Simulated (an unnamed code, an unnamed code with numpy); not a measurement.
# Electron–phonon renormalisation of the gap of AlAs, part 3 of 5

Aim: by how much do lattice vibrations shift the gap of AlAs at 0 K and on heating?

unnamed code; DFT PBE, scalar-relativistic, plane waves, PAW.

So far, gap on the ground-state mesh (eV): step 2 (the cell as tabulated) 1.44; step 3 (curvature at the band edges) 1.44; step 6 (frozen phonon, amplitude 0.21643 amu½ Å) 1.30.

## Step 9: Phonons, k-mesh 8×8×8, q mesh 2×2×2

This step: DFT PBE, scalar-relativistic, plane waves, PAW (unnamed code).

input.yaml

```yaml
crystal:
  lattice:
    - [0.0, 2.8304, 2.8304]
    - [2.8304, 0.0, 2.8304]
    - [2.8304, 2.8304, 0.0]
  atoms:
    - { symbol: Al, position: [0.0, 0.0, 0.0] }
    - { symbol: As, position: [0.75, 0.75, 0.75] }
kpoints:
  mp_grid: { grid: [8, 8, 8] }
hamiltonian:
  xc: pbe
scf:
  occupations: { method: fixed }
output:
  eigenvalues: true
phonons:
  method: dfpt
  qmesh: [2, 2, 2]
  temperatures: { t_max: 1000, t_step: 50 }
  qpath:
    path:
      - [[0.0, 0.0, 0.0], [-0.5, -0.5, 0.0], [-0.375, -0.375, 0.25]]
      - [[-0.375, 0.0, 0.375], [0.0, 0.0, 0.0], [0.0, 0.0, 0.5], [-0.5, -0.25, 0.25], [-0.5, -0.5, 0.0]]
    npoints: 10
```

Command:

```console
dft run input.yaml --threads 8 --pin off --max-ram 16384MiB --backend cpu --events-out ev --progress --plain --runs-dir out
```

Numbers of over 12 decimals in the logs are rounded to 6 here.

What it wrote:

```text
Warning: phonons: the dynamical matrix that this run interpolates holds no multipole term above the dipole-dipole one, and a site of this crystal is no centre of inversion, so its interpolated transverse optical and acoustic branches and sound speeds can stay off near Gamma, and the density of states and the thermodynamics with them. What a run solves at a wave vector of phonons.qpoints, Gamma apart, where the deck admits one, is free of this, and under fd what a larger phonons.supercell samples
[...]
Crystal: 2 atoms, lattice volume = 45.350 Å³
Basis set: ecut = 420 eV, 893 PW (Γ), exchange–correlation on 54×54×54 points (8 copies of the dense FFT grid, shifted against one another)
Bands: 13, of which v1, the nominal top of the filled ones, is band 9 counted from 1 (8 counted from 0)
Symmetry: 24 space group operations
k-points: 29 of 512 (time reversal used)
[...]
SCF iter   1: F=—  HF=-5394.602359 eV  |F-HF|=—  |Δ(HF+E_count)|=         —  Δρ=1.65e-3  dr2=2.27e-3  ethr=1.77e-3  ⟨swp⟩=4.8  Hψ=1945  notcnv=0  defer=51
[...]
SCF iter   8: F=-5394.601586 eV  HF=-5394.601586 eV  |F-HF|=0.00e0  |Δ(HF+E_count)|=  7.28e-12  Δρ=1.99e-8  dr2=1.69e-13  ethr=1.00e-12  ⟨swp⟩=5.0  Hψ=1381  notcnv=0
SCF 1 converged in 8 iterations: F = -5394.601586 eV  dr2 = 1.69e-13
[...]
k-points: 95 of 512 (irreducible under 4 space group operations, time reversal used)
[...]
SCF iter   3: F=-5394.601586 eV  HF=-5394.601586 eV  |F-HF|=1.00e-11  |Δ(HF+E_count)|=  1.91e-11  Δρ=1.93e-7  dr2=1.77e-11  ethr=1.00e-12  ⟨swp⟩=1.0  Hψ=2850  notcnv=0
SCF 2 converged in 3 iterations: F = -5394.601586 eV  dr2 = 1.77e-11
[...]
Bands: 10, of which v1, the nominal top of the filled ones, is band 9 counted from 1 (8 counted from 0)
k-points: 60 of 512 (irreducible under 6 space group operations, time reversal used)
[...]
Eigensolver: Dense (60 Hₖ)
SCF iter   1: F=—  HF=-5394.601016 eV  |F-HF|=—  |Δ(HF+E_count)|=         —  Δρ=9.17e-5  dr2=3.47e-6  ethr=1.00e-1
[...]
SCF iter   3: F=-5394.601016 eV  HF=-5394.601016 eV  |F-HF|=5.76e-8  |Δ(HF+E_count)|=   3.02e-7  Δρ=1.75e-5  dr2=8.79e-8  ethr=2.97e-9
SCF 1 converged in 3 iterations: F = -5394.601016 eV  dr2 = 8.79e-8
[...]
DFPT response loops at q = (0, 0, -0.5) (fractional): preconditioner auto → Resta (q_TF=auto, 2.339 Å⁻¹)  ε∞=6.4 (no band partly filled); β = 1.00, the filter's whole step (`scf.mixing.beta` (0.50) is not read by the response loops at its default; to damp them type it under 1.00, their step now; it binds the ground state too); Broyden in place of MSR1
[...]
SCF converged after 8 iterations
Free energy (F): -5394.601586 eV
[...]
Internal energy: -5394.601586 eV  (E = F + TS)
E sigma→0 (E₀):  -5394.601586 eV
Fermi energy:    6.367075 eV
[...]
--- Band table (eV; the first three rows and the last of 29) ---
  k-point 0: bands = [... 5 lower, -5.4965, 6.3671, 6.3671, 6.3671, 8.4211, 10.6706, 10.6706, 10.6706]
  k-point 1: bands = [... 5 lower, -5.3438, 4.9437, 6.2069, 6.2069, 9.1675, 10.9518, 10.9518, 11.0734]
  k-point 2: bands = [... 5 lower, -4.9203, 2.9885, 5.8906, 5.8906, 8.9908, 11.2919, 11.2919, 12.8236]
  k-point 28: bands = [... 5 lower, -3.5011, 1.2909, 3.1983, 3.5536, 10.6960, 12.0178, 12.0829, 12.4338]
--- Phonons (Γ-DFPT): 2 representative perturbations + reference (Σ response iterations 6) ---
  ASR residual: 3.944e-5 → 0.000e0 eV/Å²; symmetrization residual: 2.069e-6 eV/Å²
  ASR residual per site (eV/Å²): 3.94e-5 1.23e-5
  Γ frequencies (cm⁻¹): 0.00 0.00 0.00 359.89 359.89 359.89
  Unit cell's response to a homogeneous field: 3 representative field directions (Σ response iterations 15)
  ε∞ (high-frequency dielectric tensor):
        9.283273     0.000000     0.000000
        0.000000     9.283273     0.000000
        0.000000     0.000000     9.283273
  ε⁰ (static dielectric tensor): not given — the deck does not say what the cell's rigid motions are, and on a molecule in a box or a wire the rigid rotations would enter the sum over the modes at Γ. For a crystal or a slab, whose only rigid motions are the translations, set phonons.rigid_motions: translations.
  Born effective charges Z* (e; rows j = field, columns β = displacement):
    site 0:
         2.13617    0.00000   -0.00000
         0.00000    2.13617    0.00000
        -0.00000    0.00000    2.13617
    site 1:
        -2.13617   -0.00000    0.00000
        -0.00000   -2.13617   -0.00000
         0.00000   -0.00000   -2.13617
  Z* charge neutrality: 3.323e-4 e pre-enforcement
  solved inside a basis spanned on the 8×8×8 k-mesh, on 8×8×8 k-points, its susceptibility summed on 12×12×12: ε∞ is read to err by 2.9e-2, Z* by 1.6e-2 e; Z* is corrected for what the basis lacks
  optical modes at Γ without the LO–TO term, one row a degenerate level:
      ω (cm⁻¹)  modes    IR ((D/Å)²/amu)
        359.89      3            15.9210
  optical modes at Γ + LO–TO along q̂ = [1.0000, 0.0000, 0.0000]:
      ω (cm⁻¹)  modes    IR ((D/Å)²/amu)
        359.89      2            10.6140
        395.49      1             5.3070
  optical modes at Γ + LO–TO along q̂ = [0.0000, 1.0000, 0.0000]:
      ω (cm⁻¹)  modes    IR ((D/Å)²/amu)
        359.89      2            10.6140
        395.49      1             5.3070
  optical modes at Γ + LO–TO along q̂ = [0.0000, 0.0000, 1.0000]:
      ω (cm⁻¹)  modes    IR ((D/Å)²/amu)
        359.89      2            10.6140
        395.49      1             5.3070
--- Phonons (arbitrary-q DFPT): 3 irreducible q on the 2×2×2 mesh ---
  q = [0.0000, 0.0000, 0.0000] (star 1, of the zone-centre solve; hermiticity 4.38e-7, symmetrization 3.34e-12): -0.00 -0.00 -0.00 359.89 359.89 359.89
  q = [0.0000, 0.0000, -0.5000] (star 4, 2 solved perturbations on 150 of 512 k-point pairs; hermiticity 4.96e-7, symmetrization 1.11e-12): 69.47 69.47 210.54 349.80 349.80 368.31
  q = [0.0000, -0.5000, -0.5000] (star 3, 4 solved perturbations in 308 linear systems a pass and spin channel, the states on 95 of 512 k-point pairs; hermiticity 4.76e-7, symmetrization 7.23e-13): 92.33 92.33 215.01 334.07 334.07 388.94
  sum rule: each row above includes the acoustic sum rule's correction from the zone centre's row sums; it moved no ω² by more than (0.63 cm⁻¹)²
  mesh force constants: q→R imaginary residual 4.84e-17; ASR residual 3.944e-5 → 0.000e0 eV/Å²; symmetrization residual 2.887e-15 eV/Å²
  interpolated dispersion: 63 rows × 6 modes
  density of states and harmonic sums: on the 20×20×20 q-mesh, interpolated from the force constants of a 2×2×2 supercell (with the dipole–dipole term)
  largest difference from the sums on the solved wave vectors: F 6.00e-2 eV, S 9.24e-5 and C_V 3.22e-5 eV/K
  zero-point energy: 0.088659 eV/cell   skipped modes (ω ≤ 0): 3   left out of the sums: 6.25e-5 of the cell's modes: C_V's classical limit lies that fraction below 3 k_B per atom; for a crystal, a wire or a layer, F and S can be off by more, and a phonons.interpolated_qmesh denser along its periods is the remedy for the sampling
```

Elapsed: 12 s, on 8 threads of Arm Neoverse V2, shared host; peak memory 0.61 GiB.

Numbers from this step:

| Item | Value |
| --- | --- |
| free energy | -5394.6016 eV |
| energy per atom | -2697.3008 eV |
| CBM k | 0, -0.5, -0.5 |
| ε static absent | rigid_motions_undeclared |
| lowest on path | 0 cm⁻¹ |
| zero point energy | 0.08866 eV/cell |
| unstable on mesh | no |
| share imaginary | 0 |
| highest frequency | 395.4 cm⁻¹ |
| mean frequency | 238.4 cm⁻¹ |
| phonon gap | 214.3, 334.2 cm⁻¹, widest gap in the spectrum |
| Debye temperature moment2 | 499 K, from the second moment of the spectrum |
| log mean frequency | 196.9 cm⁻¹ |
| gap on the ground-state mesh | 1.445 eV |
| direct gap on the ground-state mesh | 2.054 eV |

LO-TO term included. The phonon branches at the labelled points (cm⁻¹):

```csv
point,branch 1,branch 2,branch 3,branch 4,branch 5,branch 6
Γ,0,0,0,360,360,396
halfway,64,64,151,348,348,393
X,92,92,215,334,334,389
halfway,91,110,212,335,335,385
U,87,138,205,337,339,376
jump to K,87,138,205,337,339,376
halfway,55,95,152,353,354,378
Γ,0,0,0,360,360,396
halfway,49,49,144,355,355,384
L,70,70,210,350,350,368
halfway,82,123,203,342,348,368
W,114,130,203,336,342,371
halfway,103,112,210,335,337,381
X,92,92,215,334,334,389
```

The phonon branches as a text plot (rows in cm⁻¹):

```
    387 |****************        *************                ***
    371 |                ********             ****************
    354 |*******             ***************************
    338 |       *************                        ************
    321 |
    305 |
    288 |
    272 |
    255 |
    239 |
    222 |            **                                         *
    206 |         ***  *****                   *****************
    190 |        *          ***               *
    173 |       *              *             *
    157 |      *                *
    140 |                ****               *           **
    124 |    **         *    **  *         *          **  ****
    107 |              *       *  **                 *   ******
     91 |   *     **********    *         *        **  **      **
     74 |       **          ***  *  *           *******
     58 |  * ***               ** **     *   ***
     41 | * *                    *****     **
     25 |  *                        **  ***
      8 |**                          ****
         Γ           X  U|K            Γ         L        W     X
```

The phonon density of states has structure finer than the step of the table below, so its rows give means over 20 cm⁻¹, whole bins alone (the curve runs from 2.5 to 398 cm⁻¹). Peaks (cm⁻¹: height): 72.5: 0.0339, 202.5: 0.0512, 347.5: 0.122, 372.5: 0.0518.

Tetrahedra on 20 20 20, mean over bins of 5 cm⁻¹. Phonon density of states against wavenumber; means over each step:

wavenumber (cm⁻¹), phonon density of states (1/cm⁻¹/cell) and a bar:
```
       20      0.001 #
       40      0.005 ##
       60      0.017 #######
       80      0.033 ##############
      100      0.022 #########
      120      0.016 #######
      140      0.011 #####
      160      0.005 ##
      180      0.009 ####
      200      0.028 ############
      220      0.002 #
      240      0.000 
      260      0.000 
      280      0.000 
      300      0.000 
      320      0.000 
      340      0.071 ##############################
      360      0.040 #################
      380      0.034 ##############
```

## Step 10: The crystal at rest, 16 atoms

System of this step: AlAs. Symmetry: F-43m, No. 216, cubic system. The conventional cell has a = 5.661 Å, b = 5.661 Å, c = 5.661 Å, α = 90.00°, β = 90.00°, γ = 90.00°. Nearest to Al lie 4 As at 2.45 Å. As has 4 Al at 2.45 Å nearest. Farther neighbours are not listed.

input.yaml

```yaml
crystal:
  lattice:
    - [0.0, 5.6608, 5.6608]
    - [5.6608, 0.0, 5.6608]
    - [5.6608, 5.6608, 0.0]
  atoms:
    - { symbol: Al, position: [0.0, 0.0, 0.0] }
    - { symbol: Al, position: [0.5, 0.0, 0.0] }
    - { symbol: Al, position: [0.0, 0.5, 0.0] }
    - { symbol: Al, position: [0.5, 0.5, 0.0] }
    - { symbol: Al, position: [0.0, 0.0, 0.5] }
    - { symbol: Al, position: [0.5, 0.0, 0.5] }
    - { symbol: Al, position: [0.0, 0.5, 0.5] }
    - { symbol: Al, position: [0.5, 0.5, 0.5] }
    - { symbol: As, position: [0.375, 0.375, 0.375] }
    - { symbol: As, position: [0.875, 0.375, 0.375] }
    - { symbol: As, position: [0.375, 0.875, 0.375] }
    - { symbol: As, position: [0.875, 0.875, 0.375] }
    - { symbol: As, position: [0.375, 0.375, 0.875] }
    - { symbol: As, position: [0.875, 0.375, 0.875] }
    - { symbol: As, position: [0.375, 0.875, 0.875] }
    - { symbol: As, position: [0.875, 0.875, 0.875] }
kpoints:
  mp_grid: { grid: [3, 3, 3] }
hamiltonian:
  xc: pbe
scf:
  occupations: { method: gaussian, width: 0.01 }
  n_extra_bands: 8
output:
  stress: true
  eigenvalues: true
  eigenstates: { kpoints: [[0.0, 0.0, 0.0], [0.0, 0.0, 0.0]] }
```

What it wrote:

```text
[...]
Crystal: 16 atoms, lattice volume = 362.797 Å³
Basis set: ecut = 420 eV, 7119 PW (Γ)
Bands: 80, of which v1, the nominal top of the filled ones, is band 72 counted from 1 (71 counted from 0)
Symmetry: 192 space group operations
[...]
k-points: 4 of 27 (time reversal used)
[...]
--- Band table (eV) ---
  k-point 0: bands = [... 68 lower, 5.5503, 6.3722, 6.3722, 6.3722, 7.8138, 7.8138, 7.8138, 8.4254, ... 4 higher]
  k-point 1: bands = [... 68 lower, 5.7115, 5.7115, 6.1104, 6.1104, 8.4705, 8.4705, 8.4705, 8.7459, ... 4 higher]
  k-point 2: bands = [... 68 lower, 5.4949, 5.4949, 5.5918, 5.5918, 8.3726, 9.3782, 9.5472, 9.5472, ... 4 higher]
  k-point 3: bands = [... 68 lower, 4.9484, 5.1476, 5.1476, 6.0333, 8.9734, 9.4662, 9.4662, 10.0457, ... 4 higher]
[key lines of the parts left out:]
SCF converged after 7 iterations
Free energy (F): -43156.729886 eV
Fermi energy:    7.092999 eV
P = ⅓ Tr σ = 2.6042 GPa (26.042 kbar)
```

Run time: 2.4 s. Hardware: 8 threads; peak memory 0.79 GiB; 17 s of CPU time.

The run ends at a pressure of 2.60 GPa.

## Step 11: Thermal line, sign 1

All modes are displaced at once by their r.m.s. amplitudes at 0 K with random signs.

input.yaml

```yaml
crystal:
  lattice:
    - [0.0, 5.6608, 5.6608]
    - [5.6608, 0.0, 5.6608]
    - [5.6608, 5.6608, 0.0]
  atoms:
    - { symbol: Al, position: [-0.0004989039, 0.00502944, -0.0005675013] }
    - { symbol: Al, position: [0.497022215, -0.0055748386, -0.0008365092] }
    - { symbol: Al, position: [5.99895e-05, 0.4874017685, 0.0040057005] }
    - { symbol: Al, position: [0.502924288, 0.4984661696, 0.0129937487] }
    - { symbol: Al, position: [0.0106140843, -0.0153503966, 0.5091157621] }
    - { symbol: Al, position: [0.5019412338, 0.0043550243, 0.4953512686] }
    - { symbol: Al, position: [-0.0018319412, 0.4977822611, 0.4965768604] }
    - { symbol: Al, position: [0.4943959929, 0.5046676414, 0.5032019705] }
    - { symbol: As, position: [0.3825640087, 0.3793903292, 0.3729566831] }
    - { symbol: As, position: [0.8690512397, 0.3671832987, 0.3832057385] }
    - { symbol: As, position: [0.3688554164, 0.8929911004, 0.3694342254] }
    - { symbol: As, position: [0.878236942, 0.8785580595, 0.3693752273] }
    - { symbol: As, position: [0.3686495641, 0.3770468221, 0.8747377597] }
    - { symbol: As, position: [0.8846493779, 0.3726316206, 0.8730420409] }
    - { symbol: As, position: [0.3730374071, 0.8790272793, 0.868014884] }
    - { symbol: As, position: [0.8732897359, 0.8615347716, 0.8820879871] }
kpoints:
  mp_grid: { grid: [3, 3, 3] }
hamiltonian:
  xc: pbe
scf:
  occupations: { method: gaussian, width: 0.01 }
  n_extra_bands: 8
output:
  stress: true
  eigenvalues: true
  eigenstates: { kpoints: [[0.0, 0.0, 0.0], [0.0, 0.0, 0.0]] }
```

What it wrote:

```text
[...]
Crystal: 16 atoms, lattice volume = 362.797 Å³
Basis set: ecut = 420 eV, 7119 PW (Γ)
Bands: 80, of which v1, the nominal top of the filled ones, is band 72 counted from 1 (71 counted from 0)
Symmetry: 1 space group operations
[...]
k-points: 14 of 27 (time reversal used)
[...]
SCF iter   1: F=—  HF=-43156.395615 eV  |F-HF|=—  |Δ(HF+E_count)|=         —  Δρ=1.40e-3  dr2=1.32e-2  ethr=1.77e-3  ⟨swp⟩=7.4  Hψ=4701  notcnv=0
[...]
SCF iter   7: F=-43156.390844 eV  HF=-43156.390844 eV  |F-HF|=1.72e-8  |Δ(HF+E_count)|=   3.82e-7  Δρ=1.57e-6  dr2=1.18e-8  ethr=6.94e-11  ⟨swp⟩=8.9  Hψ=4957  notcnv=0
SCF 1 converged in 7 iterations: F = -43156.390844 eV  dr2 = 1.18e-8
[...]
SCF converged after 7 iterations
Free energy (F): -43156.390844 eV
[...]
Internal energy: -43156.390844 eV  (E = F + TS)
E sigma→0 (E₀):  -43156.390844 eV
Fermi energy:    7.085381 eV
[...]
--- Stress (GPa, compression-positive) ---
        2.848959       0.622671      -0.630984
        0.622671       2.767834       0.180503
       -0.630983       0.180500       2.839305
  P = ⅓ Tr σ = 2.8187 GPa (28.187 kbar)
--- Band table (eV; the first three rows and the last of 14) ---
  k-point 0: bands = [... 68 lower, 5.7635, 6.3059, 6.3846, 6.4693, 7.7014, 7.7860, 7.9274, 8.3860, ... 4 higher]
  k-point 1: bands = [... 68 lower, 5.6941, 5.7977, 6.1216, 6.1983, 8.3899, 8.4720, 8.5511, 8.7467, ... 4 higher]
  k-point 2: bands = [... 68 lower, 5.6603, 5.7407, 6.0605, 6.1347, 8.3441, 8.4216, 8.5103, 8.7053, ... 4 higher]
  k-point 13: bands = [... 68 lower, 5.0012, 5.1466, 5.2214, 6.0624, 8.9410, 9.4432, 9.4620, 9.9335, ... 4 higher]
```

Elapsed: 7.3 s, on 8 threads; peak memory 1.4 GiB; 55 s of CPU time.

Numbers from this step:

| Property | Result |
| --- | --- |
| free energy | -43156.3908 eV |
| pressure | 2.819 GPa |
| energy per atom | -2697.2744 eV |

From the run's Fermi level; bands 1 to 72 are filled. Levels at the listed points:

```csv
k1,k2,k3,band 70 (eV),band 71 (eV),band 72 (eV),band 73 (eV),band 74 (eV),band 75 (eV)
0,0,0,-0.7795,-0.7008,-0.6161,0.6161,0.7006,0.842
0,0,0,-0.7795,-0.7008,-0.6161,0.6161,0.7006,0.842
```

The run ends at a pressure of 2.82 GPa.

## Step 12: Thermal line, sign -1

The mirror configuration, which cancels the odd orders.

input.yaml

```yaml
crystal:
  lattice:
    - [0.0, 5.6608, 5.6608]
    - [5.6608, 0.0, 5.6608]
    - [5.6608, 5.6608, 0.0]
  atoms:
    - { symbol: Al, position: [0.0004989039, -0.00502944, 0.0005675013] }
    - { symbol: Al, position: [0.502977785, 0.0055748386, 0.0008365092] }
    - { symbol: Al, position: [-5.99895e-05, 0.5125982315, -0.0040057005] }
    - { symbol: Al, position: [0.497075712, 0.5015338304, -0.0129937487] }
    - { symbol: Al, position: [-0.0106140843, 0.0153503966, 0.4908842379] }
    - { symbol: Al, position: [0.4980587662, -0.0043550243, 0.5046487314] }
    - { symbol: Al, position: [0.0018319412, 0.5022177389, 0.5034231396] }
    - { symbol: Al, position: [0.5056040071, 0.4953323586, 0.4967980295] }
    - { symbol: As, position: [0.3674359913, 0.3706096708, 0.3770433169] }
    - { symbol: As, position: [0.8809487603, 0.3828167013, 0.3667942615] }
    - { symbol: As, position: [0.3811445836, 0.8570088996, 0.3805657746] }
    - { symbol: As, position: [0.871763058, 0.8714419405, 0.3806247727] }
    - { symbol: As, position: [0.3813504359, 0.3729531779, 0.8752622403] }
    - { symbol: As, position: [0.8653506221, 0.3773683794, 0.8769579591] }
    - { symbol: As, position: [0.3769625929, 0.8709727207, 0.881985116] }
    - { symbol: As, position: [0.8767102641, 0.8884652284, 0.8679120129] }
kpoints:
  mp_grid: { grid: [3, 3, 3] }
hamiltonian:
  xc: pbe
scf:
  occupations: { method: gaussian, width: 0.01 }
  n_extra_bands: 8
output:
  stress: true
  eigenvalues: true
  eigenstates: { kpoints: [[0.0, 0.0, 0.0], [0.0, 0.0, 0.0]] }
```

What it wrote:

```text
[...]
Crystal: 16 atoms, lattice volume = 362.797 Å³
Basis set: ecut = 420 eV, 7119 PW (Γ)
Bands: 80, of which v1, the nominal top of the filled ones, is band 72 counted from 1 (71 counted from 0)
Symmetry: 1 space group operations
[...]
k-points: 14 of 27 (time reversal used)
[...]
k-point 0: bands = [... 68 lower, 5.7100, 6.3061, 6.4063, 6.4565, 7.6751, 7.8103, 7.9302, 8.3622, ... 4 higher]
  k-point 1: bands = [... 68 lower, 5.6742, 5.7331, 6.0583, 6.1599, 8.3358, 8.4125, 8.5221, 8.6967, ... 4 higher]
  k-point 2: bands = [... 68 lower, 5.7242, 5.7736, 6.1372, 6.1877, 8.3750, 8.5014, 8.5717, 8.7533, ... 4 higher]
  k-point 13: bands = [... 68 lower, 5.0170, 5.1510, 5.1951, 6.0476, 8.9299, 9.4263, 9.4582, 9.9268, ... 4 higher]
[key lines of the parts left out:]
SCF converged after 7 iterations
Free energy (F): -43156.380587 eV
Fermi energy:    7.065812 eV
P = ⅓ Tr σ = 2.8274 GPa (28.274 kbar)
```

Run time: 7.4 s. Hardware: 8 threads; peak memory 1.4 GiB.

Numbers from this step:

```yaml
free_energy: -43156.3806 eV
pressure: 2.827 GPa
energy_per_atom: -2697.2738 eV
```

The run ends at a pressure of 2.83 GPa.

## Step 13: The gap's renormalisation, supercell 2×2×2, supercell k mesh 3×3×3

Each thermal configuration displaces all atoms of the supercell along all modes at once, with r.m.s. amplitudes and random signs, and is paired with its mirror image. A pair's edges are averaged and taken against the cell at rest. The pairs give the spread. Only the first pair of displaced runs is shown.

This step: DFT PBE, scalar-relativistic, plane waves, PAW (unnamed code with numpy post-processing).

This step gave:

```
gap at rest                : 1.442 eV
modes left out             : 0
atoms                      : 16
zero point renormalisation : -43.2 meV
Fröhlich term left out     : -20.8 meV at 0 K: isotropic Froehlich term of the waves longer than the supercell, not in the shifts above
```

Fixed cell; edges from the mean electrostatic potential; means over the degenerate sets; no Froehlich term for waves longer than the supercell; rows above 0 K are left out, by a rule for cells under 30 atoms. Renormalisation, by row:

```csv
T (K),pairs of lines,gap shift (meV),standard error (meV),valence edge (meV),conduction edge (meV),potential energy (meV/atom),harmonic value (meV/atom),pressure change (GPa)
0,6,-43.2,4.8,29,-14.2,21.54,21.54,0.19
```

[end of part 3 of 5]

[Launcher and loader lines and one remark on files are left out of these logs.]

[Logs are printed without paths, hosts, clocks, repeated set-up lines and the standing remarks that a program may print on its own settings, such as how far it seeks lower states.]

[Hosts, paths, dates, database ids (printed as entryN), source tags and the programs' standing remarks are cut or masked in the printed files.]
